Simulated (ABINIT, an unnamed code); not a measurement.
# Excitons of AlP (F-43m) on ever denser meshes, part 2 of 3

Wanted: excitons and ε₂ of AlP (F-43m), with cost.

ABINIT 10.8.3.22 (patched build) and the unnamed code; PBE and many-body steps on it, plane waves. Known limits of the many-body steps: not at the basis limit; coarse k mesh; bindings not settled in the k mesh.

So far. Step 5 (Excitons): The lowest state lies at 3.741 eV, 0.295 eV under the direct gap. Step 6 (Triplet (no exchange term)): The lowest triplet lies at 3.698 eV; without spin-orbit coupling triplets are dark, so no spectrum is read.

The database entry behind the starting cell differs from later determinations by our own check (0.1 to 0.3 % short, probably kX units), so it need not match the best structure at ambient conditions.

**7. Beyond Tamm-Dancoff**

Level of this step: Bethe-Salpeter equation on PBE with a scissors shift, plane waves, norm-conserving pseudopotentials (ABINIT).

The input, run.abi:

```
acell 3*1.0 Angstrom
rprim 
  -0.000000000000 2.725500000000 2.725500000000
  2.725500000000 -0.000000000000 2.725500000000
  2.725500000000 2.725500000000 -0.000000000000
ntypat 2
znucl 13 15
natom 2
typat 1 2
xred 
  0.000000000000 0.000000000000 0.000000000000
  0.250000000000 0.250000000000 0.250000000000
pp_dirpath "pseudos"
pseudos "Al.upf, P.upf"
ecut 18
ngkpt 4 4 4
nshiftk 1
shiftk 0 0 0
kptopt 1
chksymbreak 0
istwfk *1
occopt 1
irdwfk 1
optdriver 99
bs_calctype 1
mbpt_sciss 0.710 eV
bs_loband 2
nband 6
bs_exchange_term 1
bs_coulomb_term 11
bs_coupling 1
bs_algorithm 1
bs_freq_mesh 0 8 0.05 eV
zcut 0.15 eV
ecuteps 4
ecutwfn 12
inclvkb 2
irdscr 1
indata_prefix "in"
outdata_prefix "out"
tmpdata_prefix "tmp"
```

Started as:

```sh
$ abinit run.abi > log
```

Numbers of over 12 decimals in the logs are rounded to 6 here.

The log of the run:

```text
.Version 10.8.3.22 of ABINIT. v10.8.2 released Aug 2026.

 Symmetries : space group F-4 3 m (#216); Bravais cF (face-center cubic)
[... echo of the input left out ...]
== DATASET  1 ==================================================================
-   mpi_nproc: 1, omp_nthreads: -1 (-1 if OMP is not activated)

--- !DatasetInfo
iteration_state: {dtset: 1, }
dimensions: {natom: 2, nkpt: 8, mband: 6, nsppol: 1, nspinor: 1, nspden: 1, mpw: 560, }
cutoff_energies: {ecut:  12.0, pawecutdg:  -1.0, }
electrons: {nelect:   8.00000000E+00, charge:   0.00000000E+00, occopt:   1.00000000E+00, tsmear:   1.00000000E-02, }

 Exciton: Calculation of dielectric properties by solving the Bethe-Salpeter equation
 in frequency domain and reciprocal space on a transitions basis set.
 Based on a program developed by L. Reining, V. Olevano, F. Sottile,
 S. Albrecht, and G. Onida. Incorporated in ABINIT by M. Giantomassi.

.Using double precision arithmetic ; gwpc =  8

[... cell and pseudopotentials left out ...]
--------------------------------------------------------------------------------

 ==== K-mesh for the wavefunctions ====
 Number of points in the irreducible wedge :     8
[... list of points left out ...]
 Together with 24 symmetry operations and time-reversal symmetry
 yields    64 points in the full Brillouin Zone.

 ==== Q-mesh for the screening function ====
 Number of points in the irreducible wedge :     8
[... list of points left out ...]
 Together with 24 symmetry operations and time-reversal symmetry
 yields    64 points in the full Brillouin Zone.

 vcoul_init : cutoff-mode = AUXILIARY_FUNCTION
 q-points for optical limit:   1
     1)      0.000010    0.000020    0.000030
 setmesh: FFT mesh size selected  =    18x   18x   18
[...]
q = (  0.000000  0.000000  0.946530) [r.l.u.]
 q = (  0.000000  0.819719  0.819719) [r.l.u.]
 q = (  0.819719  0.000000  0.819719) [r.l.u.]
 q = (  0.819719  0.819719  0.000000) [r.l.u.]
 Number of electrons calculated from density =    7.9998; Expected =    8.0000
 average of density, n =  0.029276
 r_s =    2.0128
 omega_plasma =   16.5049 [eV]

. Writing resonant excitonic Hamiltonian on file out_BSR; file size=   0.00 [Gb].
. Writing coupling excitonic Hamiltonian on file out_BSC; file size=   0.00 [Gb].
. Direct diagonalization of the full excitonic Hamiltonian, Matrix size= 768
. Using LAPACK sequential version to solve FHv = ev with H positive definite.
 First excitonic eigenvalue:    3.75 [eV].
 Last  excitonic eigenvalue:   11.47 [eV].

 GW  direct gap       4.04  0.00 [eV]
 EXC direct gap       3.75  0.00 [eV]
 EXC binding energy   0.29  0.00 [eV]

 Excitonic eigenvalues up to the GW energy gap [eV]
385 (  3.75  0.00)
386 (  3.75  0.00)
387 (  3.75  0.00)
[...]
392 (  4.01  0.00)
393 (  4.01  0.00)

 Macroscopic dielectric function:
 omega [eV] <KS_RPA_nlf>  <GW_RPA_nlf>  <BSE>
   0.0000  10.8830   0.0000   9.4657   0.0000  10.0292  -0.0000
   0.0500  10.8844   0.0085   9.4666   0.0053  10.0304   0.0072
   0.1000  10.8887   0.0171   9.4692   0.0105  10.0340   0.0145
[...]
0.4000  10.9744   0.0696   9.5220   0.0427  10.1066   0.0589
   0.4500  10.9990   0.0787   9.5371   0.0482  10.1274   0.0666

 Writing KS-RPA macroscopic dielectric function without local fields to file: out_RPA_NLF_MDF
 Writing GW-RPA macroscopic dielectric function without local fields to file: out_GW_NLF_MDF
 Writing EXC Macroscopic dielectric function to file: out_EXC_MDF

== END DATASET(S) ==============================================================
================================================================================

 -outvars: echo values of variables after computation  --------
           etotal      0.0000000000E+00
            nband           6
             nkpt           8
          spgroup         216
 [... the other variables as echoed above ...]

 Calculation completed.
```

On 1 MPI rank of Arm Neoverse V2, shared host.

This step gave:

| Property | Result |
| --- | --- |
| direct gap of the transition levels | 4.035 eV |
| transitions in the window | 384 |
| lowest state | 3.75 eV |
| binding of the lowest state below the direct gap | 0.2854 eV |
| Coulomb term of one mesh cell | 0.2786 eV |

The binding is 1.0 times the screened Coulomb term of one mesh cell (0.28 eV), so it is not shown settled.

The lowest state lies at 3.750 eV, 0.285 eV under the direct gap.

**8. RPA with local fields (no direct term)**

Changes to run.abi since step 7:

```diff
@@ -27,8 +27,8 @@
 bs_loband 2
-nband 6
+nband 8
 bs_exchange_term 1
-bs_coulomb_term 11
-bs_coupling 1
-bs_algorithm 1
-bs_freq_mesh 0 8 0.05 eV
+bs_coulomb_term 0
+bs_coupling 0
+bs_algorithm 2
+bs_freq_mesh 0 10 0.1 eV
 zcut 0.15 eV
@@ -38,2 +38,4 @@
 irdscr 1
+bs_haydock_niter 300
+bs_haydock_tol -0.02 0
 indata_prefix "in"
```

Started as:

```sh
$ abinit run.abi > log
```

The log of the run:

```text
.Version 10.8.3.22 of ABINIT. v10.8.2 released Aug 2026.

 Symmetries : space group F-4 3 m (#216); Bravais cF (face-center cubic)
[... echo of the input left out ...]
== DATASET  1 ==================================================================
-   mpi_nproc: 1, omp_nthreads: -1 (-1 if OMP is not activated)

--- !DatasetInfo
iteration_state: {dtset: 1, }
dimensions: {natom: 2, nkpt: 8, mband: 8, nsppol: 1, nspinor: 1, nspden: 1, mpw: 560, }
cutoff_energies: {ecut:  12.0, pawecutdg:  -1.0, }
[...]
0.1000  11.9236   0.0180  10.3970   0.0111   9.7472   0.0096
   0.2000  11.9415   0.0360  10.4081   0.0224   9.7568   0.0193
[...]
0.8000  12.3134   0.1554  10.6367   0.0942   9.9539   0.0811
   0.9000  12.4239   0.1786  10.7037   0.1076  10.0115   0.0926

== END DATASET(S) ==============================================================
================================================================================

 -outvars: echo values of variables after computation  --------
           etotal      0.0000000000E+00
            nband           8
             nkpt           8
          spgroup         216
 [... the other variables as echoed above ...]

 Calculation completed.
```

This step gave:

| Item | Value |
| --- | --- |
| direct gap of the transition levels | 4.035 eV |
| transitions in the window | 768 |

**9. Dielectric constant by perturbation theory**

This step: unnamed code; DFT, PBE, linear response to an electric field, plane waves, PAW.

ε∞ sets how strongly the crystal screens. Perturbation theory gives it with local fields and without a sum over empty bands.

The input, input.yaml:

```yaml
crystal:
  lattice:
    - [0.0, 2.7255, 2.7255]
    - [2.7255, 0.0, 2.7255]
    - [2.7255, 2.7255, 0.0]
  atoms:
    - { symbol: Al, position: [0.0, 0.0, 0.0] }
    - { symbol: P, position: [0.25, 0.25, 0.25] }
kpoints:
  mp_grid: { grid: [8, 8, 8] }
hamiltonian:
  xc: pbe
scf:
  occupations: { method: fixed }
dielectric: {}
```

Started as:

```sh
$ dft run input.yaml --threads 1 --pin off --max-ram 1382MiB --backend cpu --events-out ev --progress --plain --runs-dir out
```

The log of the run:

```text
Engine: dft, aarch64-unknown-linux-gnu
Pseudopotentials: kind: paw
Pseudopotential: Al, paw, valence charge 3, recommended cutoff 420 eV (normal), Al.paw
Pseudopotential: P, paw, valence charge 5, recommended cutoff 420 eV (normal), P.paw
Functional definition: PBE
  parameter kappa = 0.804
  parameter beta = 0.066725
  exchange = pbe_x(kappa = kappa, mu = beta*pi^2/3)
  correlation = pbe_c(beta = beta)
[...]
site 0:
         2.22681    0.00000   -0.00000
         0.00000    2.22681    0.00000
        -0.00000    0.00000    2.22681
    site 1:
        -2.22681   -0.00000    0.00000
        -0.00000   -2.22681   -0.00000
         0.00000   -0.00000   -2.22681
  Z* charge neutrality: 4.129e-4 e pre-enforcement
  solved inside a basis spanned on kpoints, on 8×8×8 k-points, its susceptibility summed on 12×12×12: ε∞ is read to err by 2.2e-2, Z* by 7.6e-3 e (field_mesh: kpoints solves on kpoints); Z* is corrected for what the basis lacks
[key lines of the parts left out:]
SCF converged after 7 iterations
Free energy (F): -1294.432648 eV
Fermi energy:    5.092636 eV
```

The job ended after 16 s (1 thread; peak memory 0.37 GiB).

The field response gives a mean ε∞ of 8.07, which the model screening below takes as its input.

**10. Model screening**

This step: ABINIT 10.8.3.22 (patched build); Bethe-Salpeter equation on PBE with a scissors shift, plane waves, norm-conserving pseudopotentials.

Changes to run.abi since step 8:

```diff
@@ -29,3 +29,3 @@
 bs_exchange_term 1
-bs_coulomb_term 0
+bs_coulomb_term 21
 bs_coupling 0
@@ -37,3 +37,4 @@
 inclvkb 2
-irdscr 1
+mdf_epsinf 8.07
+irdden 1
 bs_haydock_niter 300
```

Started as:

```sh
$ abinit run.abi > log
```

The log of the run:

```text
.Version 10.8.3.22 of ABINIT. v10.8.2 released Aug 2026.

 Symmetries : space group F-4 3 m (#216); Bravais cF (face-center cubic)
[... echo of the input left out ...]
== DATASET  1 ==================================================================
-   mpi_nproc: 1, omp_nthreads: -1 (-1 if OMP is not activated)

--- !DatasetInfo
iteration_state: {dtset: 1, }
dimensions: {natom: 2, nkpt: 8, mband: 8, nsppol: 1, nspinor: 1, nspden: 1, mpw: 560, }
cutoff_energies: {ecut:  12.0, pawecutdg:  -1.0, }
[...]
0.1000  11.9236   0.0180  10.3970   0.0111  11.3995   0.0159
   0.2000  11.9415   0.0360  10.4081   0.0224  11.4154   0.0320
[...]
0.8000  12.3134   0.1554  10.6367   0.0942  11.7450   0.1373
   0.9000  12.4239   0.1786  10.7037   0.1076  11.8427   0.1576

== END DATASET(S) ==============================================================
================================================================================

 -outvars: echo values of variables after computation  --------
           etotal      0.0000000000E+00
            nband           8
             nkpt           8
          spgroup         216
 [... the other variables as echoed above ...]

 Calculation completed.
```

Numbers from this step:

| Item | Value |
| --- | --- |
| direct gap of the transition levels | 4.035 eV |
| transitions in the window | 768 |
| Coulomb term of one mesh cell | 0.3688 eV |

**11. Empty states on the mesh, 6×6×6 mesh, 18 bands**

This step: DFT, PBE, plane waves, norm-conserving pseudopotentials.

The input, run.abi:

```
acell 3*1.0 Angstrom
rprim 
  -0.000000000000 2.725500000000 2.725500000000
  2.725500000000 -0.000000000000 2.725500000000
  2.725500000000 2.725500000000 -0.000000000000
ntypat 2
znucl 13 15
natom 2
typat 1 2
xred 
  0.000000000000 0.000000000000 0.000000000000
  0.250000000000 0.250000000000 0.250000000000
pp_dirpath "pseudos"
pseudos "Al.upf, P.upf"
ecut 18
ngkpt 6 6 6
nshiftk 1
shiftk 0.11 0.21 0.31
kptopt 3
chksymbreak 0
iscf -2
irdden 1
istwfk *1
nband 18
nbdbuf 4
tolwfr 1e-09
nstep 60
prtvol 0
indata_prefix "in"
outdata_prefix "out"
tmpdata_prefix "tmp"
```

Started as:

```sh
$ abinit run.abi > log
```

The log of the run:

```text
.Version 10.8.3.22 of ABINIT. v10.8.2 released Aug 2026.

 Symmetries : space group F-4 3 m (#216); Bravais cF (face-center cubic)
[... echo of the input left out ...]
== DATASET  1 ==================================================================
-   mpi_nproc: 1, omp_nthreads: -1 (-1 if OMP is not activated)

--- !DatasetInfo
iteration_state: {dtset: 1, }
dimensions: {natom: 2, nkpt: 216, mband: 18, nsppol: 1, nspinor: 1, nspden: 1, mpw: 1012, }
cutoff_energies: {ecut:  18.0, pawecutdg:  -1.0, }
[...]
-0.28080    0.13604    0.14044    0.14175    0.26990    0.30876    0.31211    0.31332
   0.46028    0.46630    0.52608    0.59312    0.59567    0.60158    0.74756    1.00369
   1.00756    1.01725
 prteigrs : prtvol=0 or 1, do not print more k-points.

== END DATASET(S) ==============================================================
================================================================================

 -outvars: echo values of variables after computation  --------
            nband          18
             nkpt         216
          spgroup         216
 [... the other variables as echoed above ...]

 Calculation completed.
```

This step gave:

```yaml
gap: 1.637 eV
k_of_the_valence_top: 0.0183, 0.035, 0.0517
k_of_the_conduction_bottom: 0.0183, -0.465, -0.4483
least_direct_gap: 3.487 eV
k_points_computed: 216
lowest_point_of_the_top_converged_band_above_the_valence_top: 12.51 eV
```

On this mesh the gap is 1.637 eV.

**12. Denser, shifted k mesh (6×6×6)**

This step: Bethe-Salpeter equation on PBE with a scissors shift, plane waves, norm-conserving pseudopotentials.

Changes to run.abi since step 11:

```diff
@@ -20,10 +20,23 @@
 chksymbreak 0
-iscf -2
+istwfk *1
+occopt 1
+irdwfk 1
+optdriver 99
+bs_calctype 1
+mbpt_sciss 0.710 eV
+bs_loband 2
+nband 8
+bs_exchange_term 1
+bs_coulomb_term 21
+bs_coupling 0
+bs_algorithm 2
+bs_freq_mesh 0 10 0.1 eV
+zcut 0.15 eV
+ecuteps 3
+ecutwfn 12
+inclvkb 2
+mdf_epsinf 8.07
 irdden 1
-istwfk *1
-nband 18
-nbdbuf 4
-tolwfr 1e-09
-nstep 60
-prtvol 0
+bs_haydock_niter 300
+bs_haydock_tol -0.02 0
 indata_prefix "in"
```

Started as:

```sh
$ abinit run.abi > log
```

The log of the run:

```text
.Version 10.8.3.22 of ABINIT. v10.8.2 released Aug 2026.

 Symmetries : space group F-4 3 m (#216); Bravais cF (face-center cubic)
[... echo of the input left out ...]
== DATASET  1 ==================================================================
-   mpi_nproc: 1, omp_nthreads: -1 (-1 if OMP is not activated)

--- !DatasetInfo
iteration_state: {dtset: 1, }
dimensions: {natom: 2, nkpt: 216, mband: 8, nsppol: 1, nspinor: 1, nspden: 1, mpw: 555, }
cutoff_energies: {ecut:  12.0, pawecutdg:  -1.0, }
[...]
0.1000   8.8811   0.0107   7.8687   0.0069   8.5796   0.0096
   0.2000   8.8918   0.0215   7.8756   0.0138   8.5892   0.0193
[...]
0.8000   9.1125   0.0915   8.0167   0.0579   8.7875   0.0820
   0.9000   9.1776   0.1049   8.0578   0.0660   8.8458   0.0938

== END DATASET(S) ==============================================================
================================================================================

 -outvars: echo values of variables after computation  --------
           etotal      0.0000000000E+00
            nband           8
             nkpt         216
          spgroup         216
 [... the other variables as echoed above ...]

 Calculation completed.
```

This step gave:

| Quantity | Value |
| --- | --- |
| direct gap of the transition levels | 4.197 eV |
| transitions in the window | 2592 |
| Coulomb term of one mesh cell | 0.2459 eV |

Mean over the three Cartesian directions of q; broadening 0.15 eV; transition window only. Limits: finite bands, cutoff and mesh; exciton not shown settled in the k mesh. ε₂ against photon energy; read off at these points:

| photon energy (eV) | BSE | no electron-hole interaction | Kohn-Sham, no shift |
| --- | --- | --- | --- |
| 0.00 | 0 | 0 | 0 |
| 0.50 | 0.0490 | 0.0349 | 0.0545 |
| 1.00 | 0.105 | 0.0739 | 0.118 |
| 1.50 | 0.180 | 0.122 | 0.204 |
| 2.00 | 0.293 | 0.190 | 0.340 |
| 2.50 | 0.495 | 0.294 | 0.600 |
| 3.00 | 0.945 | 0.483 | 1.29 |
| 3.50 | 2.50 | 0.913 | 5.70 |
| 4.00 | 18.2 | 2.62 | 18.6 |
| 4.20 | 29.0 | 5.50 | 21.8 |
| 4.50 | 25.8 | 15.2 | 32.9 |
| 5.00 | 22.5 | 24.1 | 13.2 |
| 5.20 | 13.7 | 32.6 | 10.8 |
| 5.50 | 8.08 | 20.4 | 12.2 |
| 6.00 | 8.73 | 10.3 | 9.21 |
| 6.50 | 6.27 | 11.7 | 7.59 |
| 7.00 | 5.52 | 8.21 | 6.24 |
| 7.50 | 4.89 | 7.00 | 4.76 |
| 8.00 | 4.21 | 5.53 | 3.12 |
| 8.50 | 2.91 | 3.54 | 2.02 |
| 9.00 | 2.34 | 2.24 | 1.21 |
| 9.50 | 1.45 | 1.58 | 1.07 |
| 10.00 | 1.29 | 1.07 | 1.01 |

**13. Empty states on the mesh, 8×8×8 mesh, 18 bands**

This step: DFT, PBE, plane waves, norm-conserving pseudopotentials.

The input, run.abi:

```
acell 3*1.0 Angstrom
rprim 
  -0.000000000000 2.725500000000 2.725500000000
  2.725500000000 -0.000000000000 2.725500000000
  2.725500000000 2.725500000000 -0.000000000000
ntypat 2
znucl 13 15
natom 2
typat 1 2
xred 
  0.000000000000 0.000000000000 0.000000000000
  0.250000000000 0.250000000000 0.250000000000
pp_dirpath "pseudos"
pseudos "Al.upf, P.upf"
ecut 18
ngkpt 8 8 8
nshiftk 1
shiftk 0.11 0.21 0.31
kptopt 3
chksymbreak 0
iscf -2
irdden 1
istwfk *1
nband 18
nbdbuf 4
tolwfr 1e-09
nstep 60
prtvol 0
indata_prefix "in"
outdata_prefix "out"
tmpdata_prefix "tmp"
```

Started as:

```sh
$ abinit run.abi > log
```

The log of the run:

```text
.Version 10.8.3.22 of ABINIT. v10.8.2 released Aug 2026.

 Symmetries : space group F-4 3 m (#216); Bravais cF (face-center cubic)
[... echo of the input left out ...]
== DATASET  1 ==================================================================
-   mpi_nproc: 1, omp_nthreads: -1 (-1 if OMP is not activated)

--- !DatasetInfo
iteration_state: {dtset: 1, }
dimensions: {natom: 2, nkpt: 512, mband: 18, nsppol: 1, nspinor: 1, nspden: 1, mpw: 1014, }
cutoff_energies: {ecut:  18.0, pawecutdg:  -1.0, }
[...]
-0.28115    0.13874    0.14129    0.14204    0.26770    0.30936    0.31126    0.31192
   0.46292    0.46640    0.52431    0.59347    0.59493    0.59835    0.74454    1.01215
   1.01281    1.02439
 prteigrs : prtvol=0 or 1, do not print more k-points.

== END DATASET(S) ==============================================================
================================================================================

 -outvars: echo values of variables after computation  --------
            nband          18
             nkpt         512
          spgroup         216
 [... the other variables as echoed above ...]

 Calculation completed.
```

This step gave:

```
gap                                                           : 1.605 eV
k of the valence top                                          : 0.0138, 0.0263, 0.0388
k of the conduction bottom                                    : 0.0138, -0.4737, -0.4612
least direct gap                                              : 3.419 eV
k points computed                                             : 512
lowest point of the top converged band, above the valence top : 12.42 eV
```

On this mesh the gap is 1.605 eV.

**14. Denser, shifted k mesh (8×8×8)**

This step: Bethe-Salpeter equation on PBE with a scissors shift, plane waves, norm-conserving pseudopotentials.

Changes to run.abi since step 13:

```diff
@@ -20,10 +20,23 @@
 chksymbreak 0
-iscf -2
+istwfk *1
+occopt 1
+irdwfk 1
+optdriver 99
+bs_calctype 1
+mbpt_sciss 0.710 eV
+bs_loband 2
+nband 8
+bs_exchange_term 1
+bs_coulomb_term 21
+bs_coupling 0
+bs_algorithm 2
+bs_freq_mesh 0 10 0.1 eV
+zcut 0.15 eV
+ecuteps 3
+ecutwfn 12
+inclvkb 2
+mdf_epsinf 8.07
 irdden 1
-istwfk *1
-nband 18
-nbdbuf 4
-tolwfr 1e-09
-nstep 60
-prtvol 0
+bs_haydock_niter 300
+bs_haydock_tol -0.02 0
 indata_prefix "in"
```

Started as:

```sh
$ abinit run.abi > log
```

The log of the run:

```text
.Version 10.8.3.22 of ABINIT. v10.8.2 released Aug 2026.

 Symmetries : space group F-4 3 m (#216); Bravais cF (face-center cubic)
[... echo of the input left out ...]
== DATASET  1 ==================================================================
-   mpi_nproc: 1, omp_nthreads: -1 (-1 if OMP is not activated)

--- !DatasetInfo
iteration_state: {dtset: 1, }
dimensions: {natom: 2, nkpt: 512, mband: 8, nsppol: 1, nspinor: 1, nspden: 1, mpw: 554, }
cutoff_energies: {ecut:  12.0, pawecutdg:  -1.0, }
[...]
0.1000   8.6020   0.0100   7.6388   0.0065   8.3002   0.0090
   0.2000   8.6120   0.0201   7.6453   0.0130   8.3091   0.0180
[...]
0.8000   8.8178   0.0853   7.7778   0.0544   8.4929   0.0759
   0.9000   8.8784   0.0976   7.8164   0.0619   8.5469   0.0868

== END DATASET(S) ==============================================================
================================================================================

 -outvars: echo values of variables after computation  --------
           etotal      0.0000000000E+00
            nband           8
             nkpt         512
          spgroup         216
 [... the other variables as echoed above ...]

 Calculation completed.
```

Numbers from this step:

| Property | Result |
| --- | --- |
| direct gap of the transition levels | 4.130 eV |
| transitions in the window | 6144 |
| Coulomb term of one mesh cell | 0.1844 eV |

(Part 2 of 3 ends here.)

[Paths, hosts, dates, memory and timing lines, banners, echoed tables and standing remarks are left out of the program output.]

[Logs are printed without paths, hosts, clocks, repeated set-up lines and the standing remarks that a program may print on its own settings, such as how far it seeks lower states.]

[Runs of the session that timed out or met a known fault of the program may be left out.]

[Hosts, paths, dates, database ids (printed as entryN), source tags and the programs' standing remarks are cut or masked in the printed files.]

[G0W0 gaps are taken among the corrected bands and points alone; a level outside them can change the order at an edge.]

[Where the unnamed code stands beside ABINIT at settings called matched, ABINIT's density can come from a denser mesh and the files from another edition; pairs whose starting gaps differed by over 0.03 eV were left out, so agreement reads better than it is.]
